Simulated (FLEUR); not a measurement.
# Collinear magnetic orders of FeGe2 with FLEUR

Does FeGe2 prefer parallel or opposed moments?

Calculated with FLEUR MaX-R8.1; PBEsol; all-electron FLAPW, Dirac cores, scalar-relativistic bands.

**What experiment says.**

“Frustration-induced diffusive scattering anomaly and dimension change in rm FeGe2” (2021, arxiv:2108.06882) quotes from earlier work for FeGe2, tetragonal Al2Cu type (bulk crystal): moment (ordered moment per Fe atom, in the basal plane) 1.2 μB [literature value quoted in the introduction; measurement temperature not given, exact …].

## Step 1: Set-up

The structure is tetragonal, space group I4/mcm (No. 140). Conventional cell: a = 5.919 Å, b = 5.919 Å, c = 4.903 Å, α = 90.00°, β = 90.00°, γ = 90.00°. Nearest to Fe lie 2 Fe at 2.45 Å and 8 Ge at 2.55 Å. Nearest to Ge lie 4 Fe at 2.55 Å and 1 Ge at 2.59 Å. Farther neighbours are not listed.

Structure file:

```xyz
6
Lattice="-2.9596 2.9596 2.4514 2.9596 -2.9596 2.4514 2.9596 2.9596 -2.4514" Properties=species:S:1:pos:R:3 pbc="T T T"
Fe    0.0000    0.0000    3.6771
Fe    0.0000    0.0000    1.2257
Ge    3.8764    0.9168    0.0000
Ge    0.9168    2.0427    0.0000
Ge    2.0427    0.9168    2.4514
Ge   -0.9168    2.0427    2.4514
```

The cell comes from a database of computed structures and need not be the stable phase.

## Step 2: Run 1 (ferro ++)

The parallel start comes first: it shows whether parallel moments hold.

inpgen writes inp.xml from crystal.txt; cutoffs, mixing, functional, smearing and local orbitals are then set in the file. The k list default-1 (kpts.xml, not shown) is a Γ-centred 8×8×8 mesh; where the ranks do not divide the number of points, some are split in two of half the weight.

The input, inp.xml:

```
<?xml version="1.0" encoding="UTF-8" standalone="no"?>
<fleurInput fleurInputVersion="0.39">
   <comment>
      FeGe2
   </comment>
   <calculationSetup>
      <cutoffs Kmax="3.63" Gmax="10.9" GmaxXC="10.9" numbands="0"/>
      <scfLoop itmax="90" minDistance="0.00002" maxIterBroyd="15" imix="Anderson" alpha="0.05" precondParam="0.0" spinf="2.0" sdNocoIR="T"/>
      <coreElectrons ctail="T" frcor="F" kcrel="0" coretail_lmax="0"/>
      <xcFunctional name="PBEs" relativisticCorrections="F"/>
      <magnetism jspins="2"/>
      <soc l_soc="F" theta="0.0" phi="0.0" spav="F"/>
      <expertModes spex="0" secvar="F"/>
      <geometryOptimization l_f="F" forcealpha="1.0" forcemix="BFGS" epsdisp="0.00001" epsforce="0.00001"/>
      <ldaU l_linMix="F" mixParam="0.05" spinf="1.0"/>
   </calculationSetup>
   <cell>
      <bzIntegration valenceElectrons="88.0" mode="hist" fermiSmearingEnergy="0.00293995">
         <kPointListSelection listName="default-1"/>
         <xi:include xmlns:xi="http://www.w3.org/2001/XInclude" href="kpts.xml"> </xi:include>
      </bzIntegration>
      <xi:include xmlns:xi="http://www.w3.org/2001/XInclude" href="sym.xml"> </xi:include>
      <bulkLattice scale="1.0">
         <bravaisMatrix>
            <row-1>   -5.5927513554663211     5.5927513554663211     4.6324803099200746</row-1>
            <row-2>    5.5927513554663211    -5.5927513554663211     4.6324803099200746</row-2>
            <row-3>    5.5927513554663211     5.5927513554663211    -4.6324803099200746</row-3>
         </bravaisMatrix>
      </bulkLattice>
   </cell>
   <atomSpecies>
      <species name="Iron (Fe) 2.800" element="Fe" atomicNumber="26">
         <mtSphere radius="2.26" gridPoints="747" logIncrement="0.016"/>
         <atomicCutoffs lmax="8" lnonsphr="6"/>
         <electronConfig flipSpins="F">
            <coreConfig>(1s1/2) (2s1/2) (2p1/2) (2p3/2)</coreConfig>
            <valenceConfig>(3s1/2) (3p1/2) (3p3/2) (4s1/2) (3d3/2) (3d5/2)</valenceConfig>
            <stateOccupation state="(3d3/2)" spinUp="1.4" spinDown="1.0"/>
            <stateOccupation state="(3d5/2)" spinUp="3.0" spinDown="0.6"/>
         </electronConfig>
         <energyParameters s="4" p="4" d="3" f="4"/>
         <lo type="SCLO" l="0" n="3" eDeriv="0"/>
         <lo type="SCLO" l="1" n="3" eDeriv="0"/>
      </species>
      <species name="Germanium (Ge)" element="Ge" atomicNumber="32">
         <mtSphere radius="2.44" gridPoints="807" logIncrement="0.015"/>
         <atomicCutoffs lmax="10" lnonsphr="8"/>
         <electronConfig flipSpins="F">
            <coreConfig>(1s1/2) (2s1/2) (2p1/2) (2p3/2) (3s1/2) (3p1/2) (3p3/2)</coreConfig>
            <valenceConfig>(4s1/2) (3d3/2) (3d5/2) (4p1/2) (4p3/2)</valenceConfig>
            <stateOccupation state="(4p1/2)" spinUp="0.333333" spinDown="0.333333"/>
            <stateOccupation state="(4p3/2)" spinUp="0.666667" spinDown="0.666667"/>
         </electronConfig>
         <energyParameters s="4" p="4" d="3" f="4"/>
      </species>
   </atomSpecies>
   <atomGroups>
      <atomGroup species="Iron (Fe) 2.800">
         <relPos label="                   1">-1.000/4.000 -1.000/4.000 .0000000000</relPos>
         <relPos label="                   2">1.000/4.000 1.000/4.000 .0000000000</relPos>
         <force calculate="T" relaxXYZ="TTT"/>
      </atomGroup>
      <atomGroup species="Germanium (Ge)">
         <relPos label="                   3">.1548926100 -.3451073900 -.1902147800</relPos>
         <relPos label="                   4">.3451073900 .1548926100 1.000/2.000</relPos>
         <relPos label="                   5">-.3451073900 -.1548926100 1.000/2.000</relPos>
         <relPos label="                   6">-.1548926100 .3451073900 .1902147800</relPos>
         <force calculate="T" relaxXYZ="TTT"/>
      </atomGroup>
   </atomGroups>
   <output dos="F" band="F" slice="F">
      <bandDOS minEnergy="-.5*Htr" maxEnergy="0.5*Htr" sigma="0.015" storeEVData="T"/>
      <plotting iplot="0" polar="F">
         <plot TwoD="T" vec1="  1.0  0.0  0.0" vec2="  0.0  1.0  0.0" vec3="  0.0  0.0  1.0" zero="  0.0  0.0  0.0" file="plot"/>
      </plotting>
      <moessbauerParams electricFieldGradient="F" isomerShift="F" coreHyperfine="F" valenceHyperfine="F"/>
   </output>
</fleurInput>
```

The input, crystal.txt:

```
FeGe2
&input film=F cartesian=F /
-2.95955656360  2.95955656360  2.45140301000
2.95955656360  -2.95955656360  2.45140301000
2.95955656360  2.95955656360  -2.45140301000
1.8897261246
1.0 1.0 1.0

6
26 0.75000000000  0.75000000000  0.00000000000 : 2.800
26 0.25000000000  0.25000000000  0.00000000000 : 2.800
32 0.15489261000  0.65489261000  0.80978522000
32 0.34510739000  0.15489261000  0.50000000000
32 0.65489261000  0.84510739000  0.50000000000
32 0.84510739000  0.34510739000  0.19021478000

&kpt div1=8 div2=8 div3=8 gamma=T /
```

On the command line:

```console
$ OMP_NUM_THREADS=1 inpgen -f crystal.txt > inpgen.log  # inp.xml is then edited as shown
$ OMP_NUM_THREADS=1 mpirun -n 4 fleur_MPI > fleur.log
```

Log:

```text
Welcome to FLEUR        (www.flapw.de)
      MaX-Release 8.1          (www.max-centre.eu)

 ========== k-point set info ==========
 Selected k-point list: default-1
 k-point list type: mesh
 0 x 0 x 0
 Number of k points: 60

 ------------Calculation Setup---------------------------
 Number of MPI-tasks      :            4
 Number of PE/node        :            4
 Number of OMP-threads    :            1
 k-points in parallel     :            4
 pe's per k-point         :            1
 No of k-point loops      :           15
 Eigenvalue solver        :       lapack
 Number of basis functions:          518
 Approximate size of matrices (H+S) per k-point:         0.004 GB
 --------------------------------------------------------
 Iteration:     1   Distance:      22.48217209 me/bohr^3
 Iteration:     2   Distance:      17.16012585 me/bohr^3
 Iteration:     3   Distance:      13.09230749 me/bohr^3
 Iteration:     4   Distance:      10.21576780 me/bohr^3
 Iteration:     5   Distance:       4.49116559 me/bohr^3
 Iteration:     6   Distance:       2.96571270 me/bohr^3
 Iteration:     7   Distance:       2.39753211 me/bohr^3
 Iteration:     8   Distance:       2.41625695 me/bohr^3
 Iteration:     9   Distance:       1.92297066 me/bohr^3
 Iteration:    10   Distance:       2.00170941 me/bohr^3
 Iteration:    11   Distance:       0.83552635 me/bohr^3
 Iteration:    12   Distance:       0.82535434 me/bohr^3
 Iteration:    13   Distance:       0.16240504 me/bohr^3
 Iteration:    14   Distance:       0.13059297 me/bohr^3
 Iteration:    15   Distance:       0.07335070 me/bohr^3
 Iteration:    16   Distance:       0.04747440 me/bohr^3
 Iteration:    17   Distance:       0.04416592 me/bohr^3
 Iteration:    18   Distance:       0.00927618 me/bohr^3
 Iteration:    19   Distance:       0.00536632 me/bohr^3
 Iteration:    20   Distance:       0.00475254 me/bohr^3
 Iteration:    21   Distance:       0.00418991 me/bohr^3
 Iteration:    22   Distance:       0.00204861 me/bohr^3
 Iteration:    23   Distance:       0.00057376 me/bohr^3
 Iteration:    24   Distance:       0.00045261 me/bohr^3
 Iteration:    25   Distance:       0.00014488 me/bohr^3
 Iteration:    26   Distance:       0.00001628 me/bohr^3

 ********************************************************************
 Run finished successfully
 Stop message:
   all done
 ********************************************************************

--- out.xml (last complete iteration) ---
<iteration numberForCurrentRun="   26" overallNumber="   26">
         <energyParameters units="Htr">
            <atomicEP atomType="1" spin="1" branch="4s" branchLowest="-2.83" branchHighest="1.98" value="0.1729858093"/>
            <atomicEP atomType="1" spin="1" branch="4p" branchLowest="-1.58" branchHighest="2.56" value="0.3023617854"/>
            <atomicEP atomType="1" spin="1" branch="3d" branchLowest="-9.99" branchHighest="0.44" value="0.2827976723"/>
            <atomicEP atomType="1" spin="1" branch="4f" branchLowest="-9.99" branchHighest="3.61" value="0.6129776083"/>
            <loAtomicEP atomType="1" spin="1" branch="3s" branchLowest="-29.47" branchHighest="-2.83" value="-2.8441311956"/>
            <loAtomicEP atomType="1" spin="1" branch="3p" branchLowest="-25.03" branchHighest="-1.58" value="-1.6032423021"/>
            <atomicEP atomType="2" spin="1" branch="4s" branchLowest="-5.65" branchHighest="0.70" value="0.0253790865"/>
            <atomicEP atomType="2" spin="1" branch="4p" branchLowest="-3.71" branchHighest="1.30" value="0.2622434252"/>
            <atomicEP atomType="2" spin="1" branch="3d" branchLowest="-9.99" branchHighest="-0.54" value="-0.5411880635"/>
            <atomicEP atomType="2" spin="1" branch="4f" branchLowest="-9.99" branchHighest="3.11" value="0.6387979205"/>
            <atomicEP atomType="1" spin="2" branch="4s" branchLowest="-2.78" branchHighest="2.02" value="0.1795296206"/>
            <atomicEP atomType="1" spin="2" branch="4p" branchLowest="-1.52" branchHighest="2.60" value="0.3065825602"/>
            <atomicEP atomType="1" spin="2" branch="3d" branchLowest="-9.99" branchHighest="0.49" value="0.3209905289"/>
            <atomicEP atomType="1" spin="2" branch="4f" branchLowest="-9.99" branchHighest="3.64" value="0.6154079370"/>
            <loAtomicEP atomType="1" spin="2" branch="3s" branchLowest="-29.45" branchHighest="-2.78" value="-2.7879125750"/>
            <loAtomicEP atomType="1" spin="2" branch="3p" branchLowest="-25.01" branchHighest="-1.52" value="-1.5483878082"/>
            <atomicEP atomType="2" spin="2" branch="4s" branchLowest="-5.65" branchHighest="0.69" value="0.0216989440"/>
            <atomicEP atomType="2" spin="2" branch="4p" branchLowest="-3.71" branchHighest="1.30" value="0.2580438932"/>
            <atomicEP atomType="2" spin="2" branch="3d" branchLowest="-9.99" branchHighest="-0.54" value="-0.5415401515"/>
            <atomicEP atomType="2" spin="2" branch="4f" branchLowest="-9.99" branchHighest="3.11" value="0.6343572716"/>
         </energyParameters>
         <bandgap value="0.0051708239" units="eV"/>
         <sumValenceSingleParticleEnergies value="-45.4305703623" units="Htr"/>
         <FermiEnergy value="0.3678829918" units="Htr"/>
         <valenceDensity>
            <mtCharges spin="1">
               <mtCharge atomType="1" total="8.1528565" s="1.1637502" p="3.1765757" d="3.8008833" f="0.0095965"/>
               <mtCharge atomType="2" total="6.3137741" s="0.6390519" p="0.6339488" d="5.0217485" f="0.0151376"/>
            </mtCharges>
            <mtCharges spin="2">
               <mtCharge atomType="1" total="6.7880768" s="1.1566564" p="3.1721092" d="2.4481934" f="0.0094073"/>
               <mtCharge atomType="2" total="6.3674198" s="0.6377361" p="0.6907097" d="5.0215388" f="0.0142615"/>
            </mtCharges>
            <spinDependentCharge spin="1" total="45.2201003" interstitial="3.6592911" mtSpheres="41.5608092"/>
            <spinDependentCharge spin="2" total="42.7798997" interstitial="3.7340670" mtSpheres="39.0458327"/>
            <totalCharge value="88.0000000000"/>
         </valenceDensity>
         <coreStates atomType="     1" atomicNumber=" 26" spin="1" kinEnergy="    574.0075130318" eigValSum="   -360.8234967111" lostElectrons=" 0.000000">
            <state n="1" l="0" j="0.5" energy="-256.2638787295" weight="1.0000000000"/>
            <state n="2" l="0" j="0.5" energy="-29.4714250410" weight="1.0000000000"/>
            <state n="2" l="1" j="0.5" energy="-25.3345467259" weight="1.0000000000"/>
            <state n="2" l="1" j="1.5" energy="-24.8768231073" weight="2.0000000000"/>
         </coreStates>
         <coreStates atomType="     1" atomicNumber=" 26" spin="2" kinEnergy="    574.2708758294" eigValSum="   -360.7382462937" lostElectrons=" 0.000000">
            <state n="1" l="0" j="0.5" energy="-256.2638578914" weight="1.0000000000"/>
            <state n="2" l="0" j="0.5" energy="-29.4454576272" weight="1.0000000000"/>
            <state n="2" l="1" j="0.5" energy="-25.3151673809" weight="1.0000000000"/>
            <state n="2" l="1" j="1.5" energy="-24.8568816971" weight="2.0000000000"/>
         </coreStates>
         <coreStates atomType="     2" atomicNumber=" 32" spin="1" kinEnergy="    992.2108678159" eigValSum="   -598.9185872194" lostElectrons=" 0.000136">
            <state n="1" l="0" j="0.5" energy="-401.8318053877" weight="1.0000000000"/>
            <state n="2" l="0" j="0.5" energy="-49.8234255432" weight="1.0000000000"/>
            <state n="2" l="1" j="0.5" energy="-44.2710305407" weight="1.0000000000"/>
            <state n="2" l="1" j="1.5" energy="-43.1012434341" weight="2.0000000000"/>
            <state n="3" l="0" j="0.5" energy="-5.6483323064" weight="1.0000000000"/>
            <state n="3" l="1" j="0.5" energy="-3.8186813638" weight="1.0000000000"/>
            <state n="3" l="1" j="1.5" energy="-3.6614126047" weight="2.0000000000"/>
         </coreStates>
         <coreStates atomType="     2" atomicNumber=" 32" spin="2" kinEnergy="    992.2098886366" eigValSum="   -598.9196917270" lostElectrons=" 0.000137">
            <state n="1" l="0" j="0.5" energy="-401.8319369236" weight="1.0000000000"/>
            <state n="2" l="0" j="0.5" energy="-49.8234676013" weight="1.0000000000"/>
            <state n="2" l="1" j="0.5" energy="-44.2711369656" weight="1.0000000000"/>
            <state n="2" l="1" j="1.5" energy="-43.1013459409" weight="2.0000000000"/>
            <state n="3" l="0" j="0.5" energy="-5.6484657381" weight="1.0000000000"/>
            <state n="3" l="1" j="0.5" energy="-3.8188412666" weight="1.0000000000"/>
            <state n="3" l="1" j="1.5" energy="-3.6615756750" weight="2.0000000000"/>
         </coreStates>
         <allElectronCharges>
            <spinDependentCharge spin="1" total="91.2201002" interstitial="3.6598133" mtSpheres="87.5602869"/>
            <spinDependentCharge spin="2" total="88.7798997" interstitial="3.7345913" mtSpheres="85.0453084"/>
            <totalCharge value="179.9999999602"/>
         </allElectronCharges>
         <magneticMomentsInMTSpheres units="muBohr">
            <globalMagMoment atomType="1" vec="0.00000   0.00000   1.36478"/>
            <localMagMoment atomType="1" vec="0.00000   0.00000   1.36478"/>
            <globalMagMoment atomType="2" vec="0.00000   0.00000  -0.05365"/>
            <localMagMoment atomType="2" vec="0.00000   0.00000  -0.05365"/>
         </magneticMomentsInMTSpheres>
         <moessbauerParams unitsHFF="kG" unitsIS="e/bohr^3" unitsEFG="Htr/bohr^2">
         </moessbauerParams>
         <totalEnergy value="   -10933.5293494028" units="Htr">
            <sumOfEigenvalues value="    -6279.9071721577">
               <coreElectrons value="-6234.4766017954"/>
               <valenceElectrons value="-45.4305703623"/>
            </sumOfEigenvalues>
            <densityCoulombPotentialIntegral value="-16870.3631696825"/>
            <densityEffectivePotentialIntegral value="-17424.3177363838"/>
            <chargeDenXCDenIntegral value="-422.4768728697"/>
            <FockExchangeEnergyValence value="0.0000000000"/>
            <FockExchangeEnergyCore value="0.0000000000"/>
            <atomTypeDependentContributions atomType="1">
               <electronNucleiInteractionDifferentMTs value="3039.7442542657"/>
               <MadelungTerm value="-20.0562130985"/>
            </atomTypeDependentContributions>
            <atomTypeDependentContributions atomType="2">
               <electronNucleiInteractionDifferentMTs value="10105.5414609527"/>
               <MadelungTerm value="-54.9395276010"/>
            </atomTypeDependentContributions>
            <tkbTimesEntropy value="0.0023308021"/>
            <freeEnergy value="-10933.5316802050"/>
            <extrapolationTo0K value="-10933.5305148039"/>
         </totalEnergy>
         <densityConvergence units="me/bohr^3">
            <chargeDensity spin="1" distance="0.0000138349"/>
            <chargeDensity spin="2" distance="0.0000045291"/>
            <overallChargeDensity distance="0.0000126036"/>
            <spinDensity distance="0.0000162783"/>
         </densityConvergence>
      </iteration>
```

Wall time 1.9 min (4 MPI ranks of Intel Xeon Platinum 8223CL at 3.00GHz (Skylake/Cascade Lake), shared host); peak memory 0.36 GiB; 7.5 min of CPU time.

Spin moment in the muffin-tin sphere by atom:

```tsv
atom	spin moment in the muffin-tin sphere (μB)
Fe1	1.36
Fe2	1.36
Ge3	-0.05
Ge4	-0.05
Ge5	-0.05
Ge6	-0.05
```

Numbers from this step:

```
free energy                                                       : -297516.5536 eV
program's band gap on this mesh (in a metal only a level spacing) : 0.005171 eV
magnetization                                                     : 2.440 μB
final state                                                       : ferromagnetic, with opposed induced moments
```

After 26 cycles the largest moment stands at 1.36 μB.

(Part 1 of 2 ends here.)

[Logs and program files are shortened in this print: banners, set-up blocks, solver, clock and traceback lines can be left out without a mark of their own.]

[Logs are printed without paths, hosts, clocks, repeated set-up lines and the standing remarks that a program may print on its own settings, such as how far it seeks lower states.]

[Hosts, paths, dates, database ids (printed as entryN), source tags and the programs' standing remarks are cut or masked in the printed files.]

[Where a cell is said to come from a database of computed structures, the database is the Materials Project.]
